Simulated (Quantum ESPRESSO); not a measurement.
## Projected density of states of magnetic FeBO3

Where do the states of the two spins of FeBO3 lie?

Calculated with Quantum ESPRESSO 7.5; PBEsol; plane waves with GBRV 1.5 PBEsol potentials, no spin-orbit coupling.

**1. The starting structure**

It takes space group R-3c (No. 167, trigonal). Conventional cell: a = 4.626 Å, b = 4.626 Å, c = 14.493 Å, α = 90.00°, β = 90.00°, γ = 120.00°. Fe has 6 O at 2.03 Å nearest. Nearest to B lie 3 O at 1.38 Å. Nearest to O lie 1 B at 1.38 Å and 2 Fe at 2.03 Å. Farther neighbours and most contacts between anions are not listed.

The cell comes from the Crystallography Open Database.

**2. The magnetic state**

This state came out lowest in a comparison of starts that is told elsewhere.

pw.in reads:

```
&CONTROL
  calculation = 'scf'
  prefix = 'pwscf'
  outdir = './tmp'
  pseudo_dir = './pseudo'
  disk_io = 'low'
/
&SYSTEM
  ibrav = 0
  celldm(1) = 8
  nat = 10
  ntyp = 4
  ecutwfc = 40
  ecutrho = 280
  nbnd = 54
  occupations = 'smearing'
  smearing = 'fd'
  degauss = 0.00367493
  nspin = 2
  starting_magnetization(1) = 0.25
  starting_magnetization(2) = -0.25
  starting_magnetization(3) = 0
  starting_magnetization(4) = 0
/
&ELECTRONS
  conv_thr = 2d-08
  electron_maxstep = 150
  mixing_beta = 0.3
/
ATOMIC_SPECIES
Fe1    55.8450 fe_pbesol_v1.5.uspp.F.UPF
Fe2    55.8450 fe_pbesol_v1.5.uspp.F.UPF
B      10.8100 b_pbesol_v1.4.uspp.F.UPF
O      15.9990 o_pbesol_v1.2.uspp.F.UPF
CELL_PARAMETERS alat
   0.5463670657824    0.3154451724974    1.1411583635084
  -0.5463670657824    0.3154451724974    1.1411583635084
   0.0000000000000   -0.6308903450185    1.1411583635084
ATOMIC_POSITIONS crystal
Fe1     0.0000000000    0.0000000000    0.0000000000
Fe2     0.5000000000    0.5000000000    0.5000000000
B       0.2500000000    0.2500000000    0.2500000000
B       0.7500000000    0.7500000000    0.7500000000
O       0.5481000000    0.9519000000    0.2500000000
O       0.2500000000    0.5481000000    0.9519000000
O       0.9519000000    0.2500000000    0.5481000000
O       0.4519000000    0.0481000000    0.7500000000
O       0.7500000000    0.4519000000    0.0481000000
O       0.0481000000    0.7500000000    0.4519000000
K_POINTS automatic
6 6 6 0 0 0
```

Command:

```bash
OMP_NUM_THREADS=1 mpirun -n 4 pw.x -nk 4 -in pw.in > pw.out
```

The program printed:

```text
Program PWSCF v.7.5 starts

     Message from routine setup:
     using ibrav=0 with symmetry is DISCOURAGED, use correct ibrav instead

     K-points division:     npool     =       4
     Subspace diagonalization in iterative solution of the eigenvalue problem:

     bravais-lattice index     =            0
     lattice parameter (alat)  =       8.0000  a.u.
     unit-cell volume          =     604.1928 (a.u.)^3
     number of atoms/cell      =           10
     number of atomic types    =            4
     number of electrons       =        74.00
     number of Kohn-Sham states=           54
     kinetic-energy cutoff     =      40.0000  Ry
     charge density cutoff     =     280.0000  Ry
     scf convergence threshold =      2.0E-08
     mixing beta               =       0.3000
     number of iterations used =            8  plain     mixing
     Exchange-correlation= SLA  PW   PSX  PSC
                           (   1   4  10   8   0   0   0)

     celldm(1)=   8.000000  celldm(2)=   0.000000  celldm(3)=   0.000000
     celldm(4)=   0.000000  celldm(5)=   0.000000  celldm(6)=   0.000000

     crystal axes: (cart. coord. in units of alat)
               a(1) = (   0.546367   0.315445   1.141158 )
               a(2) = (  -0.546367   0.315445   1.141158 )
               a(3) = (   0.000000  -0.630890   1.141158 )

     reciprocal axes: (cart. coord. in units 2 pi/alat)
               b(1) = (  0.915136  0.528354  0.292101 )
               b(2) = ( -0.915136  0.528354  0.292101 )
               b(3) = (  0.000000 -1.056708  0.292101 )

     PseudoPot. # 1 for Fe read from file:
     fe_pbesol_v1.5.uspp.F.UPF
     Pseudo is Ultrasoft + core correction, Zval = 16.0

     PseudoPot. # 2 for Fe read from file:
     fe_pbesol_v1.5.uspp.F.UPF
     Pseudo is Ultrasoft + core correction, Zval = 16.0

     PseudoPot. # 3 for B  read from file:
     b_pbesol_v1.4.uspp.F.UPF
     Pseudo is Ultrasoft + core correction, Zval =  3.0

     PseudoPot. # 4 for O  read from file:
     o_pbesol_v1.2.uspp.F.UPF
     Pseudo is Ultrasoft + core correction, Zval =  6.0

     atomic species   valence    mass     pseudopotential
     Fe1              16.00    55.84500     Fe( 1.00)
     Fe2              16.00    55.84500     Fe( 1.00)
     B                 3.00    10.81000     B ( 1.00)
     O                 6.00    15.99900     O ( 1.00)

     Starting magnetic structure
     atomic species   magnetization
     Fe1             0.250
     Fe2            -0.250
     B               0.000
     O               0.000

      6 Sym. Ops., with inversion, found

   Cartesian axes

     site n.     atom                  positions (alat units)
         1        Fe1    tau(   1) = (   0.0000000   0.0000000   0.0000000  )
         2        Fe2    tau(   2) = (   0.0000000  -0.0000000   1.7117375  )
         3        B      tau(   3) = (   0.0000000  -0.0000000   0.8558688  )
         4        B      tau(   4) = (   0.0000000  -0.0000000   2.5676063  )
         5        O      tau(   5) = (  -0.2206230   0.3154452   1.9970271  )
         6        O      tau(   6) = (  -0.1628720  -0.3487877   1.9970271  )
         7        O      tau(   7) = (   0.3834950   0.0333426   1.9970271  )
         8        O      tau(   8) = (   0.2206230  -0.3154452   1.4264480  )
         9        O      tau(   9) = (   0.1628720   0.3487877   1.4264480  )
        10        O      tau(  10) = (  -0.3834950  -0.0333426   1.4264480  )

     number of k points=    40  Fermi-Dirac smearing, width (Ry)=  0.0037
                       cart. coord. in units 2pi/alat
        k(    1) = (   0.0000000   0.0000000   0.0000000), wk =   0.0046296
        k(    2) = (   0.0000000  -0.1761179   0.0486835), wk =   0.0277778
        k(    3) = (   0.0000000  -0.3522359   0.0973670), wk =   0.0277778
        k(    4) = (  -0.0000000   0.5283538  -0.1460504), wk =   0.0138889
        k(    5) = (  -0.1525226  -0.0880590   0.0973670), wk =   0.0277778
        [... 35 further k-points ...]

     Dense  grid:    47815 G-vectors     FFT dimensions: (  60,  60,  60)

     Smooth grid:    20671 G-vectors     FFT dimensions: (  45,  45,  45)

     Check: negative core charge=   -0.000027
     Generating pointlists ...
     new r_m :   0.1976 (alat units)  1.5811 (a.u.) for type    1
     new r_m :   0.1976 (alat units)  1.5811 (a.u.) for type    2
     new r_m :   0.1344 (alat units)  1.0750 (a.u.) for type    3
     new r_m :   0.1344 (alat units)  1.0750 (a.u.) for type    4

     Initial potential from superposition of free atoms

     starting charge      71.9994, renormalised to      74.0000
     Starting wfcs are   58 randomized atomic wfcs

     Self-consistent Calculation

     iteration #  1     ecut=    40.00 Ry     beta= 0.30
     Davidson diagonalization with overlap
     ethr =  1.00E-02,  avg # of iterations =  4.0

     total energy              =    -706.68204442 Ry
     estimated scf accuracy    <       1.25248013 Ry

     total magnetization       =     0.00 Bohr mag/cell
     absolute magnetization    =     8.92 Bohr mag/cell

     iteration #  2     ecut=    40.00 Ry     beta= 0.30
     Davidson diagonalization with overlap
     ethr =  1.69E-03,  avg # of iterations =  2.0

     total energy              =    -706.82506670 Ry
     estimated scf accuracy    <       0.63543690 Ry

     total magnetization       =     0.00 Bohr mag/cell
     absolute magnetization    =     6.96 Bohr mag/cell

     [... further iterations left out ...]

     iteration # 10     ecut=    40.00 Ry     beta= 0.30
     Davidson diagonalization with overlap
     ethr =  1.94E-08,  avg # of iterations =  2.0

     total energy              =    -706.94987759 Ry
     estimated scf accuracy    <       0.00000122 Ry

     total magnetization       =    -0.00 Bohr mag/cell
     absolute magnetization    =     8.28 Bohr mag/cell

     iteration # 11     ecut=    40.00 Ry     beta= 0.30
     Davidson diagonalization with overlap
     ethr =  1.64E-09,  avg # of iterations =  1.1

     Magnetic moment per site  (integrated on atomic sphere of radius R)
     atom   1 (R=0.198)  charge= 13.0997  magn=  3.7013
     atom   2 (R=0.198)  charge= 13.0997  magn= -3.7013
     atom   3 (R=0.134)  charge=  0.7587  magn= -0.0000
     atom   4 (R=0.134)  charge=  0.7587  magn= -0.0000
     atom   5 (R=0.134)  charge=  3.6515  magn=  0.0000
     atom   6 (R=0.134)  charge=  3.6515  magn=  0.0000
     atom   7 (R=0.134)  charge=  3.6515  magn=  0.0000
     atom   8 (R=0.134)  charge=  3.6515  magn=  0.0000
     atom   9 (R=0.134)  charge=  3.6515  magn=  0.0000
     atom  10 (R=0.134)  charge=  3.6515  magn=  0.0000

     End of self-consistent calculation

     [... lines left out ...]
     the Fermi energy is     8.9838 ev

!    total energy              =    -706.94987785 Ry
     estimated scf accuracy    <       0.00000002 Ry
     smearing contrib. (-TS)   =      -0.00000369 Ry
     internal energy E=F+TS    =    -706.94987415 Ry

     The total energy is F=E-TS. E is the sum of the following terms:
     one-electron contribution =    -375.00909966 Ry
     hartree contribution      =     224.72992163 Ry
     xc contribution           =    -107.19416865 Ry
     ewald contribution        =    -449.47652747 Ry

     total magnetization       =    -0.00 Bohr mag/cell
     absolute magnetization    =     8.28 Bohr mag/cell

     convergence has been achieved in  11 iterations

=------------------------------------------------------------------------------=
   JOB DONE.
=------------------------------------------------------------------------------=
```

Wall time 44 s (4 MPI ranks of AMD EPYC 9R14 (Zen 4), shared host); peak memory 0.75 GiB; 2.9 min of CPU time.

Spin moment in the atom's sphere by atom:

```csv
atom,spin moment in the atom's sphere (μB)
Fe1,3.70
Fe2,-3.70
B3,0.00
B4,0.00
O5,0.00
O6,0.00
O7,0.00
O8,0.00
O9,0.00
O10,0.00
```

Read from the output:

| Property | Result |
| --- | --- |
| smearing term TS | 5.02e-5 eV |
| magnetization | 0 μB |
| absolute magnetization | 8.283 μB |
| final state | antiferromagnetic |

(Part 1 of 2 ends here.)

[Logs and program files are shortened in this print: banners, set-up blocks, solver, clock and traceback lines can be left out without a mark of their own.]

[Logs are printed without paths, hosts, clocks, repeated set-up lines and the standing remarks that a program may print on its own settings, such as how far it seeks lower states.]

[Hosts, paths, dates, database ids (printed as entryN), source tags and the programs' standing remarks are cut or masked in the printed files.]

[Where a cell is said to come from a database of computed structures, the database is the Materials Project.]
